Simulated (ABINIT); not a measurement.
# Beyond one shot: GaAs (F-43m)

Wanted: G0W0 and self-consistent gaps of GaAs (F-43m), with the cost of the cycles.

Method: LDA and many-body steps on it, plane waves, in ABINIT 10.8.3.

**What was measured.**

- Gap 1.51 eV: band-edge emission energy from PL (direct gap at Gamma); photoluminescence, 633 nm excitation; 77 K; bulk crystal (MBE GaAs matrix around a thin InAs wetting layer on semi-insulating GaAs (100)) (“Photoluminescence of InAs/GaAs quantum dots under direct two-photon excitation”, 2020, pmc:7331710).

- Gap 1.412 ± 0.01 eV: direct gap E0 at Gamma from ellipsometry; variable-angle spectroscopic ellipsometry, parametric critical-point fit; 300 K; bulk crystal (semi-insulating GaAs(001) reference substrate with native oxide) (“Evidence of valence band perturbations in GaAsN/GaAs(001): A combined variable-angle spectroscopic ellipsometry and modulated photoreflectance investigation”, 2008, arxiv:0805.2212).

- Gap 1.42 eV: fundamental direct gap E0 at Gamma, seen as sharp points in Psi and Delta; spectroscopic ellipsometry; 300 K; bulk crystal (semi-insulating GaAs (100) substrate) (“Ellipsometric study of the Electronic Structure of GaMnAs and LT-GaAs”, 2004, arxiv:cond-mat/0404304).

- Gap 1.418 ± 0.005 eV: direct gap E0 at Gamma from PR; modulated photoreflectance, low-field lineshape fit; 300 K; bulk crystal (semi-insulating GaAs(001) reference substrate) (“Evidence of valence band perturbations in GaAsN/GaAs(001): A combined variable-angle spectroscopic ellipsometry and modulated photoreflectance investigation”, 2008, arxiv:0805.2212).

## Step 1: The starting structure

Symmetry: F-43m, No. 216, cubic system. The conventional cell has a = 5.654 Å, b = 5.654 Å, c = 5.654 Å, α = 90.00°, β = 90.00°, γ = 90.00°. Ga has 4 As at 2.45 Å nearest. Nearest to As lie 4 Ga at 2.45 Å. Farther neighbours are not listed.

The cell and positions come from the Crystallography Open Database and are kept as given unless a step says otherwise.

## Step 2: Empty states on the mesh, 4×4×4 mesh, 247 bands

This step: ABINIT 10.8.3; DFT, LDA, plane waves, norm-conserving pseudopotentials.

The sums over transitions need many empty states on a uniform mesh; this step solves for them.

The input, run.abi:

```
acell 3*1.0 Angstrom
rprim 
  0.000000000000 2.826850000000 2.826850000000
  2.826850000000 0.000000000000 2.826850000000
  2.826850000000 2.826850000000 0.000000000000
ntypat 2
znucl 31 33
natom 2
typat 1 2
xred 
  0.000000000000 0.000000000000 0.000000000000
  0.250000000000 0.250000000000 0.250000000000
pp_dirpath "pseudos"
pseudos "Ga.upf, As.upf"
ecut 45
ngkpt 4 4 4
nshiftk 1
shiftk 0 0 0
kptopt 1
chksymbreak 0
irdden 1
istwfk *1
nband 247
prtvol 0
optdriver 6
gwr_task "HDIAGO"
paral_kgb 0
occopt 1
indata_prefix "in"
outdata_prefix "out"
tmpdata_prefix "tmp"
```

On the command line:

```bash
> OMP_NUM_THREADS=1 mpirun -n 4 abinit run.abi > log
```

The log of the run:

```text
.Version 10.8.3 of ABINIT. v10.8.2 released Aug 2026.

 Symmetries : space group F-4 3 m (#216); Bravais cF (face-center cubic)
[... echo of the input left out ...]
== DATASET  1 ==================================================================
-   mpi_nproc: 4, omp_nthreads: 1 (-1 if OMP is not activated)

--- !DatasetInfo
iteration_state: {dtset: 1, }
dimensions: {natom: 2, nkpt: 8, mband: 247, nsppol: 1, nspinor: 1, nspden: 1, mpw: 4477, }
cutoff_energies: {ecut:  45.0, pawecutdg:  -1.0, }
[...]
Direct band gap semiconductor
 Fundamental gap:     0.266 (eV)
   VBM:     5.365 (eV) at k: [ 0.0000E+00,  0.0000E+00,  0.0000E+00]
   CBM:     5.631 (eV) at k: [ 0.0000E+00,  0.0000E+00,  0.0000E+00]
 Direct gap:         0.266 (eV) at k: [ 0.0000E+00,  0.0000E+00,  0.0000E+00]

== END DATASET(S) ==============================================================
================================================================================

 -outvars: echo values of variables after computation  --------
           etotal      0.0000000000E+00
            nband         247
             nkpt           8
          spgroup         216
 [... the other variables as echoed above ...]

 Calculation completed.
```

Wall time 2.1 min (4 MPI ranks of Arm Neoverse V1, shared host); peak memory 4.4 GiB; 8.3 min of CPU time.

This step gave:

```
gap                                                           : 0.2656 eV
k of the valence top                                          : 0, 0, 0
k of the conduction bottom                                    : 0, 0, 0
least direct gap                                              : 0.2656 eV
k points computed                                             : 8
lowest point of the top converged band, above the valence top : 153.4332 eV
```

On this mesh the gap is 0.266 eV.

The density comes from a self-consistent run that is not shown.

## Step 3: Screening, 4×4×4 mesh, 239 bands, screening to 244.9 eV

The RPA dielectric matrix is built and inverted for each q.

This step: RPA screening on LDA, plane waves, norm-conserving pseudopotentials.

run.abi, as its differences from that of step 2:

```diff
@@ -20,10 +20,11 @@
 chksymbreak 0
-irdden 1
 istwfk *1
-nband 247
-prtvol 0
-optdriver 6
-gwr_task "HDIAGO"
-paral_kgb 0
 occopt 1
+irdwfk 1
+optdriver 3
+nband 239
+ecuteps 9
+inclvkb 2
+awtr 1
+symchi 1
 indata_prefix "in"
```

The log of the run:

```text
.Version 10.8.3 of ABINIT. v10.8.2 released Aug 2026.

 Symmetries : space group F-4 3 m (#216); Bravais cF (face-center cubic)
[... echo of the input left out ...]
== DATASET  1 ==================================================================
-   mpi_nproc: 4, omp_nthreads: 1 (-1 if OMP is not activated)

--- !DatasetInfo
iteration_state: {dtset: 1, }
dimensions: {natom: 2, nkpt: 8, mband: 239, nsppol: 1, nspinor: 1, nspden: 1, mpw: 4477, }
cutoff_energies: {ecut:  45.0, pawecutdg:  -1.0, }
electrons: {nelect:   4.40000000E+01, charge:   0.00000000E+00, occopt:   1.00000000E+00, tsmear:   1.00000000E-02, }

 SCREENING: Calculation of the susceptibility and dielectric matrices

 Based on a program developped by R.W. Godby, V. Olevano, G. Onida, and L. Reining.
 Incorporated in ABINIT by V. Olevano, G.-M. Rignanese, and M. Torrent.
.Using double precision arithmetic ; gwpc =  8

[... cell and pseudopotentials left out ...]
--------------------------------------------------------------------------------

 ==== K-mesh for the wavefunctions ====
 Number of points in the irreducible wedge :     8
[... list of points left out ...]
 Together with 24 symmetry operations and time-reversal symmetry
 yields    64 points in the full Brillouin Zone.

 ==== Q-mesh for the screening function ====
 Number of points in the irreducible wedge :     8
[... list of points left out ...]
 Together with 24 symmetry operations and time-reversal symmetry
 yields    64 points in the full Brillouin Zone.

 setmesh: FFT mesh size selected  =    36x   36x   36
          total number of points  =        46656

 vcoul_init : cutoff-mode = AUXILIARY_FUNCTION
 q-points for optical limit:   1
     1)      0.000010    0.000020    0.000030

- screening: taking advantage of time-reversal symmetry
- Maximum band index for partially occupied states nbvw = 22
- Remaining bands to be divided among processors   nbcw = 217
- Number of bands treated by each node ~54

 Number of electrons calculated from density =   44.0000; Expected =   44.0000
 average of density, n =  0.144317
 r_s =    1.1827
 omega_plasma =   36.6450 [eV]

 calculating chi0 at frequencies [eV] :
  1    0.000000E+00    0.000000E+00
  2    0.000000E+00    3.664498E+01

--------------------------------------------------------------------------------
  q-point number  1        q = ( 0.000000, 0.000000, 0.000000) [r.l.u.]
--------------------------------------------------------------------------------
[... chi0 elements left out ...]
 For q-point:  0.000010 0.000020 0.000030
  dielectric constant = 820.8285
  dielectric constant without local fields = 897.2426

  Average fulfillment of the sum rule on Im[epsilon] for q-point    1 :     55.07  [%]
[... wings left out ...]
  q-point number  2        q = ( 0.250000, 0.000000, 0.000000) [r.l.u.]
--------------------------------------------------------------------------------
[... chi0 elements left out ...]
  Average fulfillment of the sum rule on Im[epsilon] for q-point    2 :     62.29  [%]

 [... 6 further q-points ...]
```

Elapsed: 4.6 min, on 4 MPI ranks; peak memory 2.3 GiB.

This step gave:

```yaml
eps_infinity_with_local_fields_on_this_mesh_along_the_program_s_q_direction: 820.8
the_same_without_local_fields: 897.2
plasma_frequency: 36.65 eV
plane_waves_in_the_screening_matrix: 411
```

Local fields lower ε∞ by 9 %. The value itself is an artefact of the mesh, where one narrow direct gap carries too much weight.

## Step 4: G0W0

The self-energy is evaluated for the states that the input lists, and the levels follow from it, in one-shot runs by the linearised quasiparticle equation.

This step: G0W0 on LDA, plane waves, norm-conserving pseudopotentials.

run.abi, as its differences from that of step 3:

```diff
@@ -23,8 +23,19 @@
 irdwfk 1
-optdriver 3
+optdriver 4
 nband 239
+gwcalctyp 0
+ecutsigx 45
+symsigma 1
+nkptgw 3
+kptgw 
+  0.0000000000 0.0000000000 0.0000000000
+  0.5000000000 0.0000000000 0.0000000000
+  0.5000000000 0.5000000000 0.0000000000
+bdgw 
+  20 26
+  21 25
+  21 24
 ecuteps 9
-inclvkb 2
-awtr 1
-symchi 1
+irdscr 1
+ppmodel 1
 indata_prefix "in"
```

The log of the run:

```text
.Version 10.8.3 of ABINIT. v10.8.2 released Aug 2026.

 Symmetries : space group F-4 3 m (#216); Bravais cF (face-center cubic)
[... echo of the input left out ...]
== DATASET  1 ==================================================================
-   mpi_nproc: 4, omp_nthreads: 1 (-1 if OMP is not activated)

--- !DatasetInfo
iteration_state: {dtset: 1, }
dimensions: {natom: 2, nkpt: 8, mband: 239, nsppol: 1, nspinor: 1, nspden: 1, mpw: 4477, }
cutoff_energies: {ecut:  45.0, pawecutdg:  -1.0, }
electrons: {nelect:   4.40000000E+01, charge:   0.00000000E+00, occopt:   1.00000000E+00, tsmear:   1.00000000E-02, }

 SIGMA: Calculation of the GW corrections

 Based on a program developped by R.W. Godby, V. Olevano, G. Onida, and L. Reining.
 Incorporated in ABINIT by V. Olevano, G.-M. Rignanese, and M. Torrent.
.Using double precision arithmetic ; gwpc =  8

[... cell and pseudopotentials left out ...]
--------------------------------------------------------------------------------

 ==== K-mesh for the wavefunctions ====
 Number of points in the irreducible wedge :     8
[... list of points left out ...]
 Together with 24 symmetry operations and time-reversal symmetry
 yields    64 points in the full Brillouin Zone.

 ==== Q-mesh for screening function ====
 Number of points in the irreducible wedge :     8
[... list of points left out ...]
 Together with 24 symmetry operations and time-reversal symmetry
 yields    64 points in the full Brillouin Zone.

 vcoul_init : cutoff-mode = AUXILIARY_FUNCTION
 q-points for optical limit:   1
     1)      0.000010    0.000020    0.000030
 setmesh: FFT mesh size selected  =    45x   45x   45
          total number of points  =        91125

 Number of electrons calculated from density =   44.0000; Expected =   44.0000
 average of density, n =  0.144317
 r_s =    1.1827
 omega_plasma =   36.6450 [eV]

 === KS Band Gaps ===
  >>>> For spin  1
   Minimum direct gap =   0.2656 [eV], located at k-point      :   0.0000  0.0000  0.0000
   Fundamental gap    =   0.2656 [eV], Top of valence bands at :   0.0000  0.0000  0.0000
                                       Bottom of conduction at :   0.0000  0.0000  0.0000
 SIGMA fundamental parameters:
 PLASMON POLE MODEL  1
 number of plane-waves for SigmaX                 4477
 number of plane-waves for SigmaC and W            411
 number of plane-waves for wavefunctions          4477
 number of bands                                   239
 number of independent spin polarizations            1
 number of spinorial components                      1
 number of k-points in IBZ                           8
 number of q-points in IBZ                           8
 number of symmetry operations                      24
 number of k-points in BZ                           64
 number of q-points in BZ                           64
 number of frequencies for dSigma/dE                 9
 frequency step for dSigma/dE [eV]                0.25
 number of omega for Sigma on real axis              0
 max omega for Sigma on real axis  [eV]           0.00
 zcut for avoiding poles [eV]                     0.10

 EPSILON^-1 parameters (SCR file):
 dimension of the eps^-1 matrix on file            411
 dimension of the eps^-1 matrix used               411
 number of plane-waves for wavefunctions          4477
 number of bands                                   239
 number of q-points in IBZ                           8
 number of frequencies                               2
 number of real frequencies                          1
 number of imag frequencies                          1

 matrix elements of self-energy operator (all in [eV])

 Perturbative Calculation

--- !SelfEnergy_ee
iteration_state: {dtset: 1, }
kpoint     : [   0.000,    0.000,    0.000, ]
spin       : 1
KS_gap     :    0.266
QP_gap     :    1.092
Delta_QP_KS:    0.827
data: !SigmaeeData |
     Band     E0 <VxcDFT>   SigX SigC(E0)      Z dSigC/dE  Sig(E)    E-E0       E
       20   5.365 -14.734 -16.019   0.933   0.800  -0.250 -15.016  -0.282   5.083
       21   5.365 -14.734 -16.019   0.933   0.800  -0.250 -15.016  -0.282   5.083
       22   5.365 -14.734 -16.019   0.933   0.800  -0.250 -15.016  -0.282   5.083
       23   5.631 -15.476 -10.786  -4.013   0.803  -0.245 -14.932   0.545   6.176
       24   9.047 -11.942  -7.060  -4.526   0.804  -0.244 -11.656   0.286   9.333
       25   9.047 -11.942  -7.060  -4.526   0.804  -0.244 -11.656   0.286   9.333
[...]
--- !SelfEnergy_ee
iteration_state: {dtset: 1, }
kpoint     : [   0.500,    0.000,    0.000, ]
spin       : 1
KS_gap     :    1.979
QP_gap     :    2.680
Delta_QP_KS:    0.701
data: !SigmaeeData |
     Band     E0 <VxcDFT>   SigX SigC(E0)      Z dSigC/dE  Sig(E)    E-E0       E
[...]
--- !SelfEnergy_ee
iteration_state: {dtset: 1, }
kpoint     : [   0.500,    0.500,    0.000, ]
spin       : 1
KS_gap     :    4.033
QP_gap     :    4.580
Delta_QP_KS:    0.547
data: !SigmaeeData |
     Band     E0 <VxcDFT>   SigX SigC(E0)      Z dSigC/dE  Sig(E)    E-E0       E
[...]
22   2.679 -12.776 -15.046   1.701   0.789  -0.267 -13.225  -0.449   2.230
       23   6.712 -10.312  -6.167  -4.024   0.816  -0.225 -10.213   0.098   6.810
       24   6.916 -11.585  -7.292  -4.059   0.812  -0.232 -11.395   0.190   7.106

== END DATASET(S) ==============================================================
================================================================================

 -outvars: echo values of variables after computation  --------
           etotal      0.0000000000E+00
            nband         239
             nkpt           8
          spgroup         216
 [... the other variables as echoed above ...]

 Calculation completed.
```

Wall time 90 s (4 MPI ranks); peak memory 2.2 GiB; 6 min of CPU time.

Numbers from this step:

```yaml
g0w0_gap_on_the_points_computed: 1.093 eV
starting_gap_on_the_mesh: 0.2656 eV
k_of_the_valence_top: 0, 0, 0
k_of_the_conduction_bottom: 0, 0, 0
z_at_the_valence_top: 0.8
z_at_the_conduction_bottom: 0.803
least_direct_g0w0_gap_on_the_computed_points: 1.093 eV
```

The gap on the mesh goes from 0.27 eV to 1.09 eV, a correction of +0.83 eV.

## Step 5: evGW0, cycle 1

This step: evGW0 on LDA, plane waves, norm-conserving pseudopotentials.

run.abi, as its differences from that of step 4:

```diff
@@ -25,14 +25,24 @@
 nband 239
-gwcalctyp 0
+gwcalctyp 10
 ecutsigx 45
 symsigma 1
-nkptgw 3
+nkptgw 8
 kptgw 
   0.0000000000 0.0000000000 0.0000000000
+  0.2500000000 0.0000000000 0.0000000000
   0.5000000000 0.0000000000 0.0000000000
+  0.2500000000 0.2500000000 0.0000000000
+  0.5000000000 0.2500000000 0.0000000000
+  -0.2500000000 0.2500000000 0.0000000000
   0.5000000000 0.5000000000 0.0000000000
+  -0.2500000000 0.5000000000 0.2500000000
 bdgw 
   20 26
-  21 25
-  21 24
+  20 26
+  20 26
+  20 26
+  20 26
+  20 26
+  20 26
+  20 26
 ecuteps 9
```

The log of the run:

```text
.Version 10.8.3 of ABINIT. v10.8.2 released Aug 2026.

 Symmetries : space group F-4 3 m (#216); Bravais cF (face-center cubic)
[... echo of the input left out ...]
== DATASET  1 ==================================================================
-   mpi_nproc: 4, omp_nthreads: 1 (-1 if OMP is not activated)

--- !DatasetInfo
iteration_state: {dtset: 1, }
dimensions: {natom: 2, nkpt: 8, mband: 239, nsppol: 1, nspinor: 1, nspden: 1, mpw: 4477, }
cutoff_energies: {ecut:  45.0, pawecutdg:  -1.0, }
electrons: {nelect:   4.40000000E+01, charge:   0.00000000E+00, occopt:   1.00000000E+00, tsmear:   1.00000000E-02, }

 SIGMA: Calculation of the GW corrections

 Based on a program developped by R.W. Godby, V. Olevano, G. Onida, and L. Reining.
 Incorporated in ABINIT by V. Olevano, G.-M. Rignanese, and M. Torrent.
.Using double precision arithmetic ; gwpc =  8

[... cell and pseudopotentials left out ...]
--------------------------------------------------------------------------------

 ==== K-mesh for the wavefunctions ====
 Number of points in the irreducible wedge :     8
[... list of points left out ...]
 Together with 24 symmetry operations and time-reversal symmetry
 yields    64 points in the full Brillouin Zone.

 ==== Q-mesh for screening function ====
 Number of points in the irreducible wedge :     8
[... list of points left out ...]
 Together with 24 symmetry operations and time-reversal symmetry
 yields    64 points in the full Brillouin Zone.

 vcoul_init : cutoff-mode = AUXILIARY_FUNCTION
 q-points for optical limit:   1
     1)      0.000010    0.000020    0.000030
 setmesh: FFT mesh size selected  =    45x   45x   45
          total number of points  =        91125

 Number of electrons calculated from density =   44.0000; Expected =   44.0000
[...]
spin       : 1
KS_gap     :    4.033
QP_gap     :    4.580
Delta_QP_KS:    0.547
data: !SigmaeeData |
     Band     E_DFT   <VxcDFT>   E(N-1)  <Hhartree>   SigX  SigC[E(N-1)]    Z     dSigC/dE  Sig[E(N)]  DeltaE  E(N)_pert E(N)_diago
[...]
--- !SelfEnergy_ee
iteration_state: {dtset: 1, }
kpoint     : [  -0.250,    0.500,    0.250, ]
spin       : 1
KS_gap     :    7.896
QP_gap     :    8.846
Delta_QP_KS:    0.950
data: !SigmaeeData |
     Band     E_DFT   <VxcDFT>   E(N-1)  <Hhartree>   SigX  SigC[E(N-1)]    Z     dSigC/dE  Sig[E(N)]  DeltaE  E(N)_pert E(N)_diago
[...]
25    10.660   -12.185    10.660    22.845    -6.593    -5.136     0.794    -0.259   -11.823     0.362    11.022    11.115
       26    11.321   -10.732    11.321    22.053    -5.649    -4.882     0.807    -0.239   -10.570     0.162    11.483    11.521

 New Fermi energy :        2.080314E-01 Ha ,    5.660824E+00 eV

 === QP Band Gaps ===
  >>>> For spin  1
   Minimum direct gap =   1.2959 [eV], located at k-point      :   0.0000  0.0000  0.0000
   Fundamental gap    =   1.2959 [eV], Top of valence bands at :   0.0000  0.0000  0.0000
                                       Bottom of conduction at :   0.0000  0.0000  0.0000

 writing QP data on file : out_QPS

 Convergence of QP corrections
 >>>>> For spin  1 <<<<<
.  kptgw no:  1; Maximum DeltaE = ( -11.879  -0.000) for band index:  4
.  kptgw no:  2; Maximum DeltaE = ( -12.313  -0.000) for band index:  7
.  kptgw no:  3; Maximum DeltaE = ( -13.625   0.000) for band index:  1
[...]
.  kptgw no:  7; Maximum DeltaE = (  -0.379   0.000) for band index:  1
.  kptgw no:  8; Maximum DeltaE = (  -0.407   0.000) for band index:  1

== END DATASET(S) ==============================================================
================================================================================

 -outvars: echo values of variables after computation  --------
           etotal      0.0000000000E+00
            nband         239
             nkpt           8
          spgroup         216
 [... the other variables as echoed above ...]

 Calculation completed.
```

Wall time 9.1 min (4 MPI ranks); peak memory 2.4 GiB; 36 min of CPU time.

This step gave:

| Property | Result |
| --- | --- |
| quasiparticle gap on the mesh | 1.296 eV |
| gap of the density functional on the mesh | 0.2656 eV |
| k of the valence top | 0, 0, 0 |
| k of the conduction bottom | 0, 0, 0 |
| Z at the valence top | 0.8 |
| Z at the conduction bottom | 0.803 |
| least direct quasiparticle gap on the computed points | 1.296 eV |

Against G0W0 in ABINIT (4×4×4 mesh, 239 bands, screening to 244.9 eV, Godby-Needs plasmon pole), the gap moves by +0.203 eV. This first cycle still uses the starting levels; it takes the full correction, at all points of the mesh, and its linearised value is 1.093 eV.

(Part 1 of 3 ends here.)

[Paths, hosts, dates, memory and timing lines, banners, echoed tables and standing remarks are left out of the program output.]

[Logs are printed without paths, hosts, clocks, repeated set-up lines and the standing remarks that a program may print on its own settings, such as how far it seeks lower states.]

[Runs of the session that timed out or met a known fault of the program may be left out.]

[Hosts, paths, dates, database ids (printed as entryN), source tags and the programs' standing remarks are cut or masked in the printed files.]

[G0W0 gaps are taken among the corrected bands and points alone; a level outside them can change the order at an edge.]

[Where the unnamed code stands beside ABINIT at settings called matched, ABINIT's density can come from a denser mesh and the files from another edition; pairs whose starting gaps differed by over 0.03 eV were left out, so agreement reads better than it is.]
